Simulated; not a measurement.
## ZnH2SO (model structure): what the settings do to the optical spectrum

Settings are changed, step by step, from a base run on ZnH2SO (model structure). The structure is a model built here, which may or may not match a known phase.

Main program and level: unnamed code; DFT, PBE, plane-wave PAW, default files, scalar-relativistic, independent-particle optical response without local fields.

### Step 1. Starting point

The cell holds 5 atoms: 1 Zn, 1 S, 1 O and 2 H. Its edges and angles: a = 3.584 Å, b = 3.584 Å, c = 32.568 Å, α = 90.0°, β = 90.0°, γ = 62.1°. The O of the upper face replaced by S in a single layer of ZnH2O2. Vacuum lies along c. The height across the vacuum is the one that the program set for its solve, not the one typed.

### Step 2. Relaxation

The structure was built or cut out here, so it is relaxed before any spectrum is computed.

This step: DFT, PBE, plane-wave PAW, default files, scalar-relativistic, relaxation.

input.yaml reads:

```yaml
crystal:
  lattice:
    - [3.58413765, 0.0, 0.0]
    - [1.6791978, 3.16643924, 0.0]
    - [0.0, 0.0, 19.94594595]
  atoms:
    - { symbol: Zn, position: [0.0, 0.0, 0.5] }
    - { symbol: S, position: [0.74066702, 0.64137302, 0.56031718] }
    - { symbol: O, position: [0.35862698, 0.25933298, 0.43968282] }
    - { symbol: H, position: [0.46454959, 0.12078159, 0.39009682] }
    - { symbol: H, position: [0.87921841, 0.53545041, 0.60990318] }
  periodic: [true, true, false]
kpoints:
  mp_grid: { grid: [8, 8, 1] }
scf:
  occupations: { method: fermi_dirac, width: 0.05 }
hamiltonian:
  xc: pbe
  pseudopotentials: { kind: paw }
output:
  forces: true
  stress: true
relax:
  f_tol: 0.02
  max_steps: 50
  cell: {}
```

Run with:

```bash
$ dft run input.yaml --threads 4 --pin off --max-ram 8192MiB --backend cpu --events-out ev --progress --plain --runs-dir out
```

Numbers of over 12 decimals in the logs are rounded to 6 here.

The program printed:

```text
[...]
cell:  # Å, volume = 434.8411 Å³
    - [3.380253, -0.783639, 0]
    - [0.891364, 3.743235, 0]
    - [0, 0, 32.568492]
  atoms:
    - { symbol: Zn, position: [-0.165168, 0.157349, 0.302641] }
    - { symbol: S, position: [0.790417, 0.651523, 0.343710] }
    - { symbol: O, position: [0.333185, 0.153298, 0.271115] }
    - { symbol: H, position: [0.333518, -0.049983, 0.253403] }
    - { symbol: H, position: [1.151109, 0.644750, 0.360208] }
[key lines of the parts left out:]
SCF converged after 7 iterations
Free energy (F): -4821.527704 eV
Fermi energy:    -4.324369 eV
P = ½ c Tr σ = 0.0142 N/m
```

Run time: 97 s. Hardware: 4 threads of Intel Xeon Platinum 8488C (Sapphire Rapids), shared host; peak memory 0.84 GiB.

With the open boundary the program solves in a cell lengthened to 32.6 Å along the normal; volumes below are of that cell.

Relaxation path (22 of 26):

```
step  energy less that of the first step (eV)  largest force component (eV/Å)  volume (Å³)
   1                                   0.0000                         11.8828       369.62
   2                                  -1.4552                          3.8413       376.31
   3                                  -1.7779                          0.7003       377.04
   5                                  -2.0340                          0.6591       379.44
   6                                  -2.1437                          1.1775       382.04
   7                                  -2.2498                          0.6748       387.88
   8                                  -2.3255                          0.1497       391.90
   9                                  -2.3449                          0.1682       393.14
  11                                  -2.3557                          0.0369       395.64
  12                                  -2.3559                          0.0091       396.00
 13*                                  -2.4208                          0.0134       396.00
  14                                  -2.4446                          0.3520       404.03
  15                                  -2.4740                          0.2067       414.39
  16                                  -2.4831                          0.1196       424.24
  18                                  -2.4838                          0.0069       424.88
 19*                                  -2.5171                          0.0076       424.88
  20                                  -2.5238                          0.0075       428.81
  21                                  -2.5264                          0.0761       435.61
  22                                  -2.5270                          0.0100       434.75
  24                                  -2.5336                          0.0039       434.58
  25                                  -2.5337                          0.0105       434.84
 26*                                  -2.5337                          0.0105       434.84
```

Relaxation steps marked * repeat the geometry before them on a plane-wave basis chosen anew for their cell, so energy and pressure can jump there. Other such steps can lie between the rows shown.

```
cell as run  before  after   change
      a (Å)   3.584  3.470   -3.2 %
      b (Å)   3.584  3.848   +7.4 %
      γ (°)   62.06  89.66  +44.5 %
```

The atoms that moved most (Å, along periodic axes as changes of fractional coordinates times the final cell, across vacuum about the mean position):

```
atom      dx      dy      dz  length
  H5   1.016   0.196  -0.434   1.122
  H4  -0.595  -0.537   0.472   0.930
 Zn1  -0.418   0.718  -0.116   0.839
  O3  -0.181  -0.377   0.060   0.422
  S2   0.177  -0.001   0.018   0.178
```

Final coordinates:

```xyz
5
Lattice="3.3803 -0.7836 0.0000 0.8914 3.7432 0.0000 0.0000 0.0000 32.5685" Properties=species:S:1:pos:R:3
Zn   -0.4181    0.7184    9.8565
S     3.2526    1.8194   11.1941
O     1.2629    0.3127    8.8298
H     1.0828   -0.4485    8.2530
H     4.4657    1.5114   11.7314
```

The relaxation ends with a largest force component of 0.010 eV/Å.

### Step 3. Spectrum

With the density converged, the vertical transitions are summed over the zone.

This step: DFT, PBE, plane-wave PAW, default files, scalar-relativistic, independent-particle optical response without local fields.

input.yaml reads:

```yaml
crystal:
  lattice:
    - [3.3802530803, -0.7836385552, 0.0]
    - [0.8913635515, 3.7432354178, 0.0]
    - [0.0, 0.0, 32.5684915521]
  atoms:
    - { symbol: Zn, position: [-0.1651681101, 0.1573493059, 0.3026406045] }
    - { symbol: S, position: [0.7904173487, 0.6515226111, 0.3437098088] }
    - { symbol: O, position: [0.3331851651, 0.1532984694, 0.2711150618] }
    - { symbol: H, position: [0.3335181656, -0.049982884, 0.2534030947] }
    - { symbol: H, position: [1.1511094308, 0.6447504976, 0.3602083239] }
  periodic: [true, true, false]
kpoints:
  mp_grid: { grid: [8, 7, 1] }
scf:
  occupations: { method: fixed }
hamiltonian:
  xc: pbe
  pseudopotentials: { kind: paw }
output:
  optics:
    e_range: [0, 10]
    de: 0.05
    sigma: 0.15
    nscf_kmesh: { grid: [12, 10, 1] }
    bands: { spectra_wanted_up_to: 10 }
```

The program printed:

```text
[...]
Crystal: 5 atoms, lattice volume = 434.841 Å³
Basis set: ecut = 420 eV, 8543 PW (Γ)
Bands: 18, of which v1, the nominal top of the filled ones, is band 13 counted from 1 (12 counted from 0)
[...]
k-points: 29 of 56 (time reversal used)
[...]
SCF 1 converged in 11 iterations: F = -4821.527785 eV  dr2 = 3.02e-12
[...]
SCF converged after 11 iterations
Free energy (F): -4821.527785 eV
[...]
Fermi energy:    -6.002965 eV
[...]
(head of the table of spectra)
# eps_inf(xx yy zz) = 1.480073 1.482596 1.379625
# eps_inf_bands = all
# eps_inf_summed_bands(xx yy zz) = 1.452244 1.453157 1.349365
# eps_inf_completed(xx yy zz) = 1.480073 1.482596 1.379625
# k_sum = mesh_cells
# eps2_relative_error = 0.0008
# eps_inf_relative_error = 0.0053
# f_sum_n_eff(xx yy zz) = 10.060724 9.974275 9.788702 of n_electrons = 26.000000
# f_sum_n_eff_momentum_only(xx yy zz) = 11.436633 11.001188 10.856666
# n_bands = 43
# n_bands_set_by = photon_energy
# valid_up_to_ev = 13.658712
# evaluated_top_ev = 35.300000
# all_electron_strengths = true
# band_completion = completed
# lanczos_steps = 10
# wanted_up_to_ev = 10.000000
# change_inside_cells = 0.0007 (estimated)
```

Elapsed: 51 s, on 4 threads; peak memory 1.8 GiB.

This step gave:

- static polarisability along x: 1.244 Å
- onset (0.5 % absorbance, or the direct gap if higher): 3.432 eV
- strongest absorbance peak: 7.323 eV
- peak absorbance: 10.55 %
- least direct gap on the mesh: 3.296 eV
- bands summed: 43
- spectra valid up to: 13.66 eV
- program's estimate of the k-sum error in Im epsilon: 0.08 %
- electrons in the f-sum: 10.06

The absorbance of the free sheet has structure finer than the step of the table below, so its rows give means over 0.5 eV, whole bins alone (the curve runs from 0 to 10 eV). Peaks (eV: height): E ∥ x 5.50: 10.4, 7.30: 10.5, 7.90: 8.65; E ∥ y 5.85: 7.63, 7.85: 8.33, 9.80: 9.62.

The absorbance of the free sheet by photon energy; means over each step:

```
photon energy (eV)  E ∥ x (%)  E ∥ y (%)
               2.5          0          0
               3.0     0.0251     0.0293
               3.5      0.528      0.845
               4.0      0.670       1.61
               4.5       1.29       2.20
               5.0       2.88       5.99
               5.5       9.12       7.11
               6.0       7.63       6.76
               6.5       6.38       6.59
               7.0       7.67       6.39
               7.5       8.96       6.85
               8.0       8.11       7.06
               8.5       7.76       5.75
               9.0       7.09       5.90
               9.5       7.13       7.49
```

### Step 4. Settings drawn wide

A setting or two is moved away from the usual value to see whether the spectrum cares.

input.yaml: that of step 3 with these lines changed.

```diff
@@ -16,2 +16,3 @@
   occupations: { method: fixed }
+  eigensolver: { kind: davidson }
 hamiltonian:
@@ -26 +27,4 @@
     bands: { spectra_wanted_up_to: 10 }
+basis:
+  precision: f64
+  ecutwfc: "800 eV"
```

The program printed:

```text
[...]
Crystal: 5 atoms, lattice volume = 434.841 Å³
Basis set: ecut = 800 eV, 22211 PW (Γ)
Bands: 18, of which v1, the nominal top of the filled ones, is band 13 counted from 1 (12 counted from 0)
[...]
k-points: 29 of 56 (time reversal used)
[...]
SCF 1 converged in 11 iterations: F = -4821.545724 eV  dr2 = 7.02e-12
[...]
SCF converged after 11 iterations
Free energy (F): -4821.545724 eV
[...]
Fermi energy:    -6.003354 eV
[...]
(head of the table of spectra)
# eps_inf(xx yy zz) = 1.480105 1.482595 1.379670
# eps_inf_bands = all
# eps_inf_summed_bands(xx yy zz) = 1.452359 1.453277 1.349561
# eps_inf_completed(xx yy zz) = 1.480105 1.482595 1.379670
# k_sum = mesh_cells
# eps2_relative_error = 0.0009
# eps_inf_relative_error = 0.0057
# f_sum_n_eff(xx yy zz) = 10.074280 9.992949 9.808939 of n_electrons = 26.000000
# f_sum_n_eff_momentum_only(xx yy zz) = 11.448401 11.018539 10.876479
# n_bands = 43
# n_bands_set_by = photon_energy
# valid_up_to_ev = 13.693677
# evaluated_top_ev = 35.300000
# all_electron_strengths = true
# band_completion = completed
# lanczos_steps = 13
# wanted_up_to_ev = 10.000000
# change_inside_cells = 0.0007 (estimated)
```

Run time: 2.4 min. Hardware: 4 threads; peak memory 3.5 GiB; 9.5 min of CPU time.

Numbers from this step:

| Quantity | Value |
| --- | --- |
| strongest absorbance peak | 7.324 eV |
| peak absorbance | 10.54 % |
| least direct gap on the mesh | 3.297 eV |
| spectra valid up to | 13.69 eV |
| program's estimate of the k-sum error in Im epsilon | 0.09 % |
| electrons in the f-sum | 10.07 |

The absorbance of the free sheet, E ∥ x has structure finer than the step of the table below, so its rows give means over 0.5 eV, whole bins alone (the curve runs from 0 to 10 eV). Peaks (eV: height): base run 5.50: 10.4, 7.30: 10.5, 7.90: 8.65; settings drawn wide 5.45: 10.4, 7.30: 10.5, 7.90: 8.64.

The runs together, line E ∥ x. The absorbance of the free sheet, E ∥ x by photon energy; means over each step:

```
photon energy (eV)  base run (%)  settings drawn wide (%)
               2.5             0                        0
               3.0        0.0251                   0.0249
               3.5         0.528                    0.527
               4.0         0.670                    0.670
               4.5          1.29                     1.29
               5.0          2.88                     2.88
               5.5          9.12                     9.12
               6.0          7.63                     7.63
               6.5          6.38                     6.38
               7.0          7.67                     7.68
               7.5          8.96                     8.97
               8.0          8.11                     8.11
               8.5          7.76                     7.76
               9.0          7.09                     7.10
               9.5          7.13                     7.12
```

The static polarisability stays at 1.24 Å, the least direct gap stays at 3.30 eV, the onset stays at 3.43 eV and the strongest peak stays at 7.32 eV, at 2.9 times the base run's time.

### Step 5. Line width, 0.3 eV

The broadening is typed; it stands in for lifetimes and for the finite mesh, and it sets peak heights.

input.yaml: that of step 4 with these lines changed.

```diff
@@ -16,3 +16,2 @@
   occupations: { method: fixed }
-  eigensolver: { kind: davidson }
 hamiltonian:
@@ -24,7 +23,4 @@
     de: 0.05
-    sigma: 0.15
+    sigma: 0.3
     nscf_kmesh: { grid: [12, 10, 1] }
     bands: { spectra_wanted_up_to: 10 }
-basis:
-  precision: f64
-  ecutwfc: "800 eV"
```

The program printed:

```text
[...]
Crystal: 5 atoms, lattice volume = 434.841 Å³
Basis set: ecut = 420 eV, 8543 PW (Γ)
Bands: 18, of which v1, the nominal top of the filled ones, is band 13 counted from 1 (12 counted from 0)
[...]
k-points: 29 of 56 (time reversal used)
[...]
SCF 1 converged in 11 iterations: F = -4821.527785 eV  dr2 = 3.02e-12
[...]
SCF converged after 11 iterations
Free energy (F): -4821.527785 eV
[...]
Fermi energy:    -6.002965 eV
[...]
(head of the table of spectra)
# eps_inf(xx yy zz) = 1.480463 1.483092 1.379873
# eps_inf_bands = all
# eps_inf_summed_bands(xx yy zz) = 1.454528 1.455884 1.352355
# eps_inf_completed(xx yy zz) = 1.480463 1.483092 1.379873
# k_sum = mesh_cells
# eps2_relative_error = 0.0003
# eps_inf_relative_error = 0.0058
# f_sum_n_eff(xx yy zz) = 10.266989 10.222661 10.070679 of n_electrons = 26.000000
# f_sum_n_eff_momentum_only(xx yy zz) = 11.645109 11.268079 11.178878
# n_bands = 46
# n_bands_set_by = photon_energy
# valid_up_to_ev = 13.743538
# evaluated_top_ev = 36.550000
# all_electron_strengths = true
# band_completion = completed
# lanczos_steps = 9
# wanted_up_to_ev = 10.000000
# change_inside_cells = 0.0006 (estimated)
```

Elapsed: 52 s, on 4 threads; peak memory 1.8 GiB; 3.4 min of CPU time.

Numbers from this step:

* static polarisability along x: 1.245 Å
* onset (0.5 % absorbance, or the direct gap if higher): 3.496 eV
* strongest absorbance peak: 7.339 eV
* peak absorbance: 9.416 %
* least direct gap on the mesh: 3.296 eV
* bands summed: 46
* spectra valid up to: 13.74 eV
* program's estimate of the k-sum error in Im epsilon: 0.03 %
* electrons in the f-sum: 10.27

The absorbance of the free sheet, E ∥ x has structure finer than the step of the table below, so its rows give means over 0.5 eV, whole bins alone (the curve runs from 0 to 10 eV). Peaks (eV: height): base run 5.50: 10.4, 7.30: 10.5, 7.90: 8.65; line width, 0.3 eV 5.60: 9.01, 7.35: 9.41.

The runs together, line E ∥ x. Absorbance of the free sheet, E ∥ x against photon energy; means over each step:

```
photon energy (eV)  base run (%)  line width, 0.3 eV (%)
               2.5             0                  3.1e-4
               3.0        0.0251                  0.0657
               3.5         0.528                   0.480
               4.0         0.670                   0.712
               4.5          1.29                    1.29
               5.0          2.88                    3.46
               5.5          9.12                    8.37
               6.0          7.63                    7.75
               6.5          6.38                    6.54
               7.0          7.67                    7.74
               7.5          8.96                    8.87
               8.0          8.11                    8.07
               8.5          7.76                    7.73
               9.0          7.09                    7.13
               9.5          7.13                    7.22
```

The static polarisability hardly moves (1.244 to 1.245 Å), the least direct gap stays at 3.30 eV, the onset goes from 3.43 to 3.50 eV and the strongest peak goes from 7.32 to 7.34 eV, at about the same cost.

(Part 1 of 2 ends here.)

[Logs are printed without paths, hosts, clocks, repeated set-up lines and the standing remarks that a program may print on its own settings, such as how far it seeks lower states.]

[Hosts, paths, dates, database ids (printed as entryN), source tags and the programs' standing remarks are cut or masked in the printed files.]
